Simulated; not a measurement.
# Calculated records

```cif
data_libr
_symmetry_space_group_name_H-M 'Fm-3m'
_symmetry_Int_Tables_number 225
_cell_length_a 5.3101
_cell_length_b 5.3101
_cell_length_c 5.3101
_cell_angle_alpha 90.000
_cell_angle_beta 90.000
_cell_angle_gamma 90.000
_cell_volume 149.73
loop_
_atom_site_label
_atom_site_type_symbol
_atom_site_symmetry_multiplicity
_atom_site_Wyckoff_symbol
_atom_site_fract_x
_atom_site_fract_y
_atom_site_fract_z
_atom_site_occupancy
Li1 Li 4 a 0.00000 0.00000 0.00000 1
Br1 Br 4 b 0.50000 0.00000 0.00000 1
_calc_subject 'Lattice dynamics of LiBr (Fm-3m)'
_calc_method 'DFT LDA, scalar-relativistic, plane waves, PAW; PAW set soft_1'
_calc_program 'unnamed code'
_calc_settings_of_one_run 'cutoff 420 eV, 8×8×8 k-mesh, 4×4×4 q-mesh, fixed occupations, PAW set soft 1'
_calc_cost '5 runs, 77 s in all on 4 threads of Arm Neoverse V1, shared host (the runs of this entry)'
_calc_notes 'The PAW files were made for PBE and serve the other functionals too. With the macroscopic field of the longitudinal modes the top of the zone-centre spectrum lies at 347 cm⁻¹, against 196 cm⁻¹ without it. These are harmonic frequencies at zero temperature: anharmonic shifts, linewidths and thermal expansion are left out.'
_calc_space_group_after_relaxation_within_0p01_a 'Fm-3m'
_calc_volume_per_atom '18.7 Å³'
_calc_gap_on_the_k_mesh '5.15 eV'
_calc_highest_optical_mode_at_the_zone_centre_no_lo_to_term '196 cm⁻¹'
_calc_top_of_the_zone_centre_spectrum_with_the_field '347 cm⁻¹'
_calc_lowest_optical_zone_centre_mode '196 cm⁻¹'
_calc_mean_high_frequency_dielectric_constant '3.69'
_calc_mean_static_dielectric_constant '11.6'
_calc_largest_born_charge_third_of_the_trace '1.21 e'
_calc_lowest_mode_on_the_q_mesh_acoustic_modes_at_gamma_apart '56.2 cm⁻¹'
_calc_highest_frequency_on_the_path_or_at_a_solved_wavevector '374 cm⁻¹'
_calc_zero_point_energy_per_atom '30.8 meV'
_calc_heat_capacity_at_300_k '23.4 J/(mol atoms K)'
_calc_vibrational_entropy_at_300_k '35.0 J/(mol atoms K)'
_calc_debye_temperature_second_moment '344 K'
_calc_imaginary_modes_on_the_4x4x4_q_mesh 'none'
```

[Logs are printed without paths, hosts, clocks, repeated set-up lines and the standing remarks that a program may print on its own settings, such as how far it seeks lower states.]

[Hosts, paths, dates, database ids (printed as entryN), source tags and the programs' standing remarks are cut or masked in the printed files.]
